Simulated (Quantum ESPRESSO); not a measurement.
# ZrO2 (Cubic zirconia): electronic free energy of the static lattice less the lowest against volume, fitted and tested on a withheld row

The database entry behind the starting cell differs from later determinations by our own check (about 0.5 % short), so it need not match the best structure at ambient conditions.

System: ZrO2 (Cubic zirconia), 1 Zr and 2 O in the cell, space group Fm-3m. From the study “ZrO2 (Cubic zirconia): phonons under pressure, with a fit”.

Method: DFT LDA, scalar-relativistic, plane waves, PseudoDojo norm-conserving pseudopotentials (Quantum ESPRESSO 7.5). Settings shared by all rows: cutoff 92 Ry, 8×8×8 k-mesh, fixed occupations, SCF threshold 1.00e-12 Ry.

Each row is one run; the cell is scaled evenly and the fractional positions agree within 0.0002.

Results; the value marked ? is withheld (times on 4 MPI ranks of Arm Neoverse N1, shared host):

```csv
volume (Å³/atom),electronic free energy of the static lattice less the lowest (meV/atom),time
9.9097,38.97,29 s
10.026,25.97,25 s
10.148,15.24,24 s
10.279,?,26 s
10.419,1.86,28 s
10.569,0.00,23 s
10.732,2.04,26 s
```

Q: What electronic free energy of the static lattice less the lowest should the row at volume = 10.279 Å³/atom hold? Fit a suitable law to the other rows.

**Law.** Energy against volume follows the Birch–Murnaghan form, which is a polynomial in the Eulerian strain: third order, a cubic in t = (V/10.279)^(−2/3) − 1. In symbols, E = c0 + c1 t + c2 t² + c3 t³, with electronic free energy of the static lattice less the lowest in meV/atom.

**Fit.** Least squares on 6 rows gives c0 = 7.0961, c1 = 771.814, c2 = 20996.5 and c3 = 1884.12.

```csv
volume (Å³/atom),t,computed,fit,computed − fit
9.9097,0.024693,38.97,38.985,-0.015
10.026,0.016753,25.97,25.928,0.042
10.148,0.0085876,15.24,15.274,-0.034
10.419,-0.0089782,1.86,1.858,0.002
10.569,-0.018377,0.00,-0.008,0.008
10.732,-0.028342,2.04,2.044,-0.004
```

The slope vanishes at t = -0.01843, so the minimum lies at V = 10.279 × (1 + t)^(−3/2) = 10.57 Å³/atom. There B = V d²E/dV² = (4/9)(1 + t)² (d²E/dt²) / V = 271 GPa.

**Prediction.** At volume = 10.279 Å³/atom, t = 0, so the law predicts 7.096 meV/atom. The computed value is 7.08 meV/atom, 0.016 below the prediction. The row lies between fitted rows, so this is an interpolation. The miss is smaller than the rms residual of the fit, 0.023.

[Host names and launcher messages were left out of these logs when they were recorded.]

[Logs are printed without paths, hosts, clocks, repeated set-up lines and the standing remarks that a program may print on its own settings, such as how far it seeks lower states.]

[Hosts, paths, dates, database ids (printed as entryN), source tags and the programs' standing remarks are cut or masked in the printed files.]
